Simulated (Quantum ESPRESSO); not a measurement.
# Carriers in PbSe (Clausthalite)

Wanted: the gap, valleys, effective masses and constant-relaxation-time transport of PbSe (Clausthalite).

Main program and level: Quantum ESPRESSO 7.5; DFT PBE, scalar-relativistic, plane waves, PseudoDojo norm-conserving pseudopotentials, table sr-pbe-0.4.1-standard.

The experiments to compare with:

For PbSe, cubic rock salt (undoped, melt-grown polycrystalline PbSe, 300 K), “Multiple valence bands convergence and strong phonon scattering lead to high thermoelectric performance in p-type PbSe” (2022, pmc:9296461) gives, by infrared diffuse reflectance: band gap (optical gap from Kubelka-Munk analysis) about 0.24 eV [optical gap from Kubelka-Munk diffuse reflectance of a polycrystalline sample …].

## (1) Starting point

The structure is cubic, space group Fm-3m (No. 225). The conventional cell has a = 6.121 Å, b = 6.121 Å, c = 6.121 Å, α = 90.00°, β = 90.00°, γ = 90.00°. Nearest to Pb lie 6 Se at 3.06 Å. Nearest to Se lie 6 Pb at 3.06 Å. Farther neighbours and most contacts between anions are not listed.

## (2) A first look on a coarse mesh

A cheap first run: it tells metal from semiconductor and sets the mesh and the occupations of what follows.

Input file probe.in:

```
&control
   calculation = 'scf'
   prefix = 'x'
   outdir = './tmp'
   pseudo_dir = './pseudo'
   tprnfor = .true.
   tstress = .true.
   verbosity = 'high'
/
&system
   ibrav = 0
   nat = 2
   ntyp = 2
   ecutwfc = 86.0
   occupations = 'smearing'
   smearing = 'gaussian'
   degauss = 0.01
/
&electrons
   conv_thr = 1.0d-07
   mixing_beta = 0.7
   electron_maxstep = 100
/
ATOMIC_SPECIES
 Pb    207.2000  Pb.upf
 Se     78.9710  Se.upf
CELL_PARAMETERS angstrom
     0.000000000    3.060650000    3.060650000
     3.060650000    0.000000000    3.060650000
     3.060650000    3.060650000    0.000000000
ATOMIC_POSITIONS crystal
 Pb     0.000000000   0.000000000   0.000000000
 Se     0.500000000   0.500000000   0.500000000
K_POINTS automatic
 6 6 6 0 0 0
```

Started as:

```console
OMP_NUM_THREADS=1 mpirun -n 4 pw.x -nk 4 -in probe.in > probe.out
```

Output:

```text
Program PWSCF v.7.5

     This program is part of the open-source Quantum ESPRESSO suite
     for quantum simulation of materials; please cite
         "P. Giannozzi et al., J. Phys.:Condens. Matter 21 395502 (2009);
         "P. Giannozzi et al., J. Phys.:Condens. Matter 29 465901 (2017);
         "P. Giannozzi et al., J. Chem. Phys. 152 154105 (2020);
     in publications or presentations arising from this work. More details at

     Message from routine setup:
     using ibrav=0 with symmetry is DISCOURAGED, use correct ibrav instead

     G-vector sticks info
     --------------------
     sticks:   dense  smooth     PW     G-vecs:    dense   smooth      PW
     Sum        1585    1585    451                41655    41655    6375

     Using Slab Decomposition

     bravais-lattice index     =            0
     lattice parameter (alat)  =       8.1795  a.u.
     unit-cell volume          =     386.9614 (a.u.)^3
     number of atoms/cell      =            2
     number of atomic types    =            2
     number of electrons       =        30.00
     number of Kohn-Sham states=           19
     kinetic-energy cutoff     =      86.0000  Ry
     charge density cutoff     =     344.0000  Ry
     scf convergence threshold =      1.0E-07
     mixing beta               =       0.7000
     number of iterations used =            8  plain     mixing
     Exchange-correlation= PBE
                           (   1   4   3   4   0   0   0)

     celldm(1)=   8.179515  celldm(2)=   0.000000  celldm(3)=   0.000000
     celldm(4)=   0.000000  celldm(5)=   0.000000  celldm(6)=   0.000000

     crystal axes: (cart. coord. in units of alat)
               a(1) = (   0.000000   0.707107   0.707107 )
               a(2) = (   0.707107   0.000000   0.707107 )
               a(3) = (   0.707107   0.707107   0.000000 )

     reciprocal axes: (cart. coord. in units 2 pi/alat)
               b(1) = ( -0.707107  0.707107  0.707107 )
               b(2) = (  0.707107 -0.707107  0.707107 )
               b(3) = (  0.707107  0.707107 -0.707107 )

     PseudoPot. # 1 for Pb read from file:
     ./pseudo/Pb.upf
     Pseudo is Norm-conserving + core correction, Zval = 14.0
     Using radial grid of 1678 points,  6 beta functions with:
                l(1) =   0
                l(2) =   0
                l(3) =   1
                l(4) =   1
                l(5) =   2
                l(6) =   2

     PseudoPot. # 2 for Se read from file:
     ./pseudo/Se.upf
     Pseudo is Norm-conserving + core correction, Zval = 16.0
     Using radial grid of 1214 points,  6 beta functions with:
                l(1) =   0
                l(2) =   0
                l(3) =   1
                l(4) =   1
                l(5) =   2
                l(6) =   2

     atomic species   valence    mass     pseudopotential
     Pb               14.00   207.20000     Pb( 1.00)
     Se               16.00    78.97100     Se( 1.00)

     48 Sym. Ops., with inversion, found

                                    s                        frac. trans.

      isym =  1     identity

 cryst.   s( 1) = (     1          0          0      )
                  (     0          1          0      )
                  (     0          0          1      )

 cart.    s( 1) = (  1.0000000 -0.0000000  0.0000000 )
                  ( -0.0000000  1.0000000  0.0000000 )
                  ( -0.0000000  0.0000000  1.0000000 )

      isym =  2     180 deg rotation - cart. axis [0,0,1]

 cryst.   s( 2) = (     0          1         -1      )
                  (     1          0         -1      )
                  (     0          0         -1      )

 cart.    s( 2) = ( -1.0000000  0.0000000  0.0000000 )
                  (  0.0000000 -1.0000000  0.0000000 )
                  (  0.0000000 -0.0000000  1.0000000 )

      isym =  3     180 deg rotation - cart. axis [0,1,0]

 cryst.   s( 3) = (     0         -1          1      )
                  (     0         -1          0      )
                  (     1         -1          0      )

 cart.    s( 3) = ( -1.0000000 -0.0000000 -0.0000000 )
                  (  0.0000000  1.0000000 -0.0000000 )
                  (  0.0000000  0.0000000 -1.0000000 )

      isym =  4     180 deg rotation - cart. axis [1,0,0]

 cryst.   s( 4) = (    -1          0          0      )
                  (    -1          0          1      )
                  (    -1          1          0      )

 cart.    s( 4) = (  1.0000000  0.0000000 -0.0000000 )
                  ( -0.0000000 -1.0000000 -0.0000000 )
                  ( -0.0000000 -0.0000000 -1.0000000 )

      isym =  5     180 deg rotation - cart. axis [1,1,0]

 cryst.   s( 5) = (    -1          0          1      )
[...]
cart.    s( 5) = ( -0.0000000  1.0000000 -0.0000000 )
[...]
isym =  6     180 deg rotation - cart. axis [1,-1,0]

 cryst.   s( 6) = (     0         -1          0      )
[...]
cart.    s( 6) = (  0.0000000 -1.0000000 -0.0000000 )
[...]
isym =  7      90 deg rotation - cart. axis [0,0,-1]

 cryst.   s( 7) = (     0          1          0      )
[...]
cart.    s( 7) = (  0.0000000  1.0000000  0.0000000 )
[...]
isym =  8      90 deg rotation - cart. axis [0,0,1]

 cryst.   s( 8) = (     1          0         -1      )
[...]
cart.    s( 8) = ( -0.0000000 -1.0000000  0.0000000 )
[...]
isym =  9     180 deg rotation - cart. axis [1,0,1]

 cryst.   s( 9) = (    -1          1          0      )
[...]
cart.    s( 9) = (  0.0000000  0.0000000  1.0000000 )
[...]
isym = 10     180 deg rotation - cart. axis [-1,0,1]

 cryst.   s(10) = (     0          0         -1      )
[...]
cart.    s(10) = ( -0.0000000  0.0000000 -1.0000000 )
[...]
isym = 11      90 deg rotation - cart. axis [0,1,0]

 cryst.   s(11) = (     0          0          1      )
[...]
cart.    s(11) = ( -0.0000000 -0.0000000  1.0000000 )
[...]
isym = 12      90 deg rotation - cart. axis [0,-1,0]

 cryst.   s(12) = (     1         -1          0      )
[...]
cart.    s(12) = (  0.0000000 -0.0000000 -1.0000000 )
[...]
isym = 13     180 deg rotation - cart. axis [0,1,1]

 cryst.   s(13) = (     1          0          0      )
[...]
cart.    s(13) = ( -1.0000000  0.0000000 -0.0000000 )
[...]
1.0000   1.0000   1.0000   1.0000   1.0000   1.0000   1.0000   0.0000
     0.0000   0.0000   0.0000

          k = 0.1179 0.1179-0.1179 (  5183 PWs)   bands (ev):

   -37.7898 -37.7898 -37.7874 -37.7874 -37.7874  -7.3325  -7.3325  -7.3296
    -7.3210  -7.3210  -3.8991   2.5261   7.6918   7.6918   8.0672  12.6289
    13.1529  13.1529  15.8414

     occupation numbers
     1.0000   1.0000   1.0000   1.0000   1.0000   1.0000   1.0000   1.0000
     1.0000   1.0000   1.0000   1.0000   1.0000   1.0000   1.0000   0.0000
     0.0000   0.0000   0.0000

          k = 0.2357 0.2357-0.2357 (  5237 PWs)   bands (ev):

   -37.7897 -37.7897 -37.7873 -37.7873 -37.7873  -7.3445  -7.3445  -7.3281
    -7.3048  -7.3048  -3.3863   1.3208   7.8850   7.8850   8.8178  10.8395
    11.7732  11.7732  16.6108

     occupation numbers
     1.0000   1.0000   1.0000   1.0000   1.0000   1.0000   1.0000   1.0000
     1.0000   1.0000   1.0000   1.0000   1.0000   1.0000   1.0000   0.0000
     0.0000   0.0000   0.0000

          k =-0.3536-0.3536 0.3536 (  5210 PWs)   bands (ev):

   -37.7897 -37.7897 -37.7873 -37.7873 -37.7873  -7.3506  -7.3506  -7.3276
    -7.2966  -7.2966  -3.0422   0.6885   8.0218   8.0218   9.4893   9.7868
    11.1911  11.1911  18.0464

     occupation numbers
     1.0000   1.0000   1.0000   1.0000   1.0000   1.0000   1.0000   1.0000
     1.0000   1.0000   1.0000   1.0000   1.0000   1.0000   0.9390   0.0610
     0.0000   0.0000   0.0000

          k = 0.2357 0.0000-0.0000 (  5189 PWs)   bands (ev):

[...]
14.0676  14.0676  14.7105

     occupation numbers
[...]
0.0000   0.0000   0.0000

          k = 0.3536 0.1179-0.1179 (  5204 PWs)   bands (ev):

[...]
13.1584  13.3729  15.0493

     occupation numbers
[...]
0.0000   0.0000   0.0000

          k =-0.2357-0.4714 0.4714 (  5205 PWs)   bands (ev):

[...]
12.2448  12.9461  16.4920

     occupation numbers
[...]
0.0000   0.0000   0.0000

          k =-0.1179-0.3536 0.3536 (  5206 PWs)   bands (ev):

[...]
11.5444  13.4514  17.1753

     occupation numbers
[...]
0.0000   0.0000   0.0000

          k = 0.0000-0.2357 0.2357 (  5216 PWs)   bands (ev):

[...]
occupation numbers
[...]
k = 0.4714 0.0000-0.0000 (  5193 PWs)   bands (ev):

[...]
occupation numbers
[...]
k =-0.1179-0.5893 0.5893 (  5235 PWs)   bands (ev):

[...]
occupation numbers
[...]
k =-0.0000-0.4714 0.4714 (  5202 PWs)   bands (ev):

[...]
occupation numbers
[...]
k =-0.7071 0.0000 0.0000 (  5218 PWs)   bands (ev):

[...]
occupation numbers
[...]
k =-0.2357-0.4714 0.7071 (  5227 PWs)   bands (ev):

[...]
occupation numbers
[...]
k =-0.1179-0.3536 0.5893 (  5220 PWs)   bands (ev):

   -37.7898 -37.7897 -37.7873 -37.7873 -37.7873  -7.3996  -7.3322  -7.3172
    -7.3143  -7.2913  -2.7482   1.2225   5.7160   5.9304   8.6703  11.1290
[...]
occupation numbers
     1.0000   1.0000   1.0000   1.0000   1.0000   1.0000   1.0000   1.0000
     1.0000   1.0000   1.0000   1.0000   1.0000   1.0000   1.0000   0.0000
[...]
k =-0.7071 0.2357 0.0000 (  5214 PWs)   bands (ev):

   -37.7898 -37.7897 -37.7874 -37.7873 -37.7873  -7.4276  -7.3336  -7.3193
    -7.3022  -7.2858  -2.6506   1.6099   4.8656   5.7183   7.8592  12.4443
[...]
occupation numbers
     1.0000   1.0000   1.0000   1.0000   1.0000   1.0000   1.0000   1.0000
     1.0000   1.0000   1.0000   1.0000   1.0000   1.0000   1.0000   0.0000
[...]
the Fermi energy is     9.6380 ev

!    total energy              =    -383.31957136 Ry
     estimated scf accuracy    <       0.00000002 Ry
     smearing contrib. (-TS)   =      -0.00006321 Ry
     internal energy E=F+TS    =    -383.31950815 Ry

     The total energy is F=E-TS. E is the sum of the following terms:
     one-electron contribution =    -173.56286803 Ry
     hartree contribution      =     100.02522214 Ry
     xc contribution           =     -88.42546159 Ry
     ewald contribution        =    -221.35640068 Ry

     convergence has been achieved in   7 iterations

     Forces acting on atoms (cartesian axes, Ry/au):

     atom    1 type  1   force =    -0.00000000    0.00000000    0.00000000
     atom    2 type  2   force =     0.00000000    0.00000000    0.00000000
     The non-local contrib.  to forces
     atom    1 type  1   force =     0.00000000   -0.00000000   -0.00000000
     atom    2 type  2   force =     0.00000000   -0.00000000    0.00000000
     The ionic contribution  to forces
     atom    1 type  1   force =    -0.00000000   -0.00000000   -0.00000000
     atom    2 type  2   force =    -0.00000000    0.00000000   -0.00000000
     The local contribution  to forces
     atom    1 type  1   force =    -0.00000000   -0.00000000    0.00000000
     atom    2 type  2   force =     0.00000000    0.00000000    0.00000000
     The core correction contribution to forces
     atom    1 type  1   force =    -0.00000000   -0.00000000    0.00000000
     atom    2 type  2   force =    -0.00000000    0.00000000    0.00000000
     The Hubbard contrib.    to forces
     atom    1 type  1   force =     0.00000000    0.00000000    0.00000000
     atom    2 type  2   force =     0.00000000    0.00000000    0.00000000
     The SCF correction term to forces
     atom    1 type  1   force =     0.00000000    0.00000000   -0.00000000
     atom    2 type  2   force =    -0.00000000    0.00000000   -0.00000000

     Total force =     0.000000     Total SCF correction =     0.000000

     Computing stress (Cartesian axis) and pressure

          total   stress  (Ry/bohr**3)                   (kbar)     P=       23.31
   0.00015849  -0.00000000  -0.00000000           23.31       -0.00       -0.00
  -0.00000000   0.00015849  -0.00000000           -0.00       23.31       -0.00
  -0.00000000   0.00000000   0.00015849           -0.00        0.00       23.31

     kinetic stress (kbar)  57254.56      0.00      0.00
[...]
local   stress (kbar)    938.97     -0.00      0.00
[...]
nonloc. stress (kbar) -35265.49      0.00     -0.00
[...]
hartree stress (kbar)  12675.01     -0.00      0.00
[...]
exc-cor stress (kbar)  11674.46     -0.00      0.00
[...]
corecor stress (kbar) -19204.32     -0.00      0.00
[...]
ewald   stress (kbar) -28049.87      0.00      0.00
[...]
hubbard stress (kbar)      0.00      0.00      0.00
[...]
DFT-D   stress (kbar)      0.00      0.00      0.00
[...]
XDM     stress (kbar)      0.00      0.00      0.00
[...]
dft-nl  stress (kbar)      0.00      0.00      0.00
                                0.00      0.00      0.00
                                0.00      0.00      0.00

     TS-vdW  stress (kbar)      0.00      0.00      0.00
                                0.00      0.00      0.00
                                0.00      0.00      0.00

     MDB     stress (kbar)      0.00      0.00      0.00
                                0.00      0.00      0.00
                                0.00      0.00      0.00

     3D-RISM stress (kbar)      0.00      0.00      0.00
                                0.00      0.00      0.00
                                0.00      0.00      0.00

     Writing all to output data dir ./tmp/x.save/ :
     XML data file, charge density, pseudopotentials, collected wavefunctions

   JOB DONE.
```

Run time: 7.9 s. Hardware: 4 MPI ranks of AMD EPYC 7R43, shared host; peak memory 0.08 GiB; 30 s of CPU time.

Numbers from this step:

* free energy: -5215.3285 eV
* energy per atom: -2607.6640 eV
* volume per atom: 28.67 Å³
* pressure: 2.331 GPa
* gap on the ground-state mesh: 0.2975 eV

The cell starts compressed (2.3 GPa), and the mesh shows a gap of 0.30 eV.

(Continued in part 2 of 5.)

[Launcher and loader lines and one remark on files are left out of these logs.]

[Logs are printed without paths, hosts, clocks, repeated set-up lines and the standing remarks that a program may print on its own settings, such as how far it seeks lower states.]

[Hosts, paths, dates, database ids (printed as entryN), source tags and the programs' standing remarks are cut or masked in the printed files.]
